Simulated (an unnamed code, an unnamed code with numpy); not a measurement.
## MgO (Periclase): gap shift against temperature, fitted and tested on a withheld row

The database entry behind the starting cell differs from later determinations by our own check (about 0.1 % long), so it need not match the best structure at ambient conditions.

System: MgO (Periclase), 1 Mg and 1 O in the cell, space group Fm-3m. Cell as run: a = 2.982, b = 2.982, c = 2.982 Å, angles 60.0, 60.0, 60.0°, 2 atoms. From the study “MgO (Periclase): the band gap under zero-point and thermal motion”.

Method: DFT PBEsol, scalar-relativistic, plane waves, PAW (unnamed code). Settings shared by all rows: cutoff 420 eV. Without spin–orbit coupling the valence top is threefold; the coupling would split off one band and change the heavy-hole masses.

Zone-centre optical modes alone, quadratic order.

The table, with one value held back:

```tsv
temperature (K)	gap shift (meV)
0	?
100	2.0
200	2.3
300	2.8
400	3.4
600	4.7
800	6.1
```

Choose a law, fit it, and give the withheld gap shift (temperature = 0 K).

**Law.** Each mode shifts a level in proportion to n + 1/2, with n its Bose–Einstein occupation. With one effective oscillator the shift is a straight line in n = 1/(exp(Θ/T) − 1); trying Θ in steps of 10 K on the rows given, the residuals are least at Θ = 510 K. In symbols, ΔE = c0 + c1 n, with gap shift in meV.

**Fit.** Least squares on 6 rows: the means are 0.428335 for n and 3.55 for the value; the sums about the means are Sxx = 0.921484 and Sxy = 3.37683. So c1 = Sxy/Sxx = 3.6646 and c0 = 3.55 − c1 × 0.428335 = 1.9803.

```tsv
temperature (K)	n	computed	fit	computed − fit
100	0.0061341	2.0	2.00	0.00
200	0.084695	2.3	2.29	0.01
300	0.22352	2.8	2.80	0.00
400	0.38779	3.4	3.40	0.00
600	0.74647	4.7	4.72	-0.02
800	1.1214	6.1	6.09	0.01
```

With one oscillator the zero-point shift would be half of c1, 1.83 meV; the intercept gives 1.98 meV.

**Prediction.** At temperature = 0 K, n = 0, so the law predicts 1.98 meV. The computed value is 2.0 meV, within one unit of its last digit of the prediction. The row lies beyond the fitted rows, so this is an extrapolation. The miss is of the size of the rounding of the printed values.

Measured cost of this study's runs, whether or not they are used above (unnamed code, PBEsol, MgO, 2 atoms, cutoff 420 eV), all on 8 threads of Intel Xeon at 2.70GHz, shared host:

| run | k-mesh | dense mesh | runs | wall time |
| --- | --- | --- | --- | --- |
| SCF | 8×8×8 | – | 1 | 0.45 s |
| SCF | 10×10×10 | – | 1 | 0.49 s |
| SCF, dense-mesh levels and bands, from a saved state | 10×10×10 | 20×20×20 | 1 | 0.89 s |
| SCF and states at listed k-points, from a saved state | 10×10×10 | – | 2 | 0.58 to 0.7 s each |
| DFPT phonons | 10×10×10 | – | 1 | 3.1 s |
| SCF and states at listed k-points | 10×10×10 | – | 2 | 0.8 to 0.83 s each |

Each time is that of one step. Some steps read the files of earlier runs, which need not all be listed here.

[Launcher and loader lines and one remark on files are left out of these logs.]

[Logs are printed without paths, hosts, clocks, repeated set-up lines and the standing remarks that a program may print on its own settings, such as how far it seeks lower states.]

[Hosts, paths, dates, database ids (printed as entryN), source tags and the programs' standing remarks are cut or masked in the printed files.]
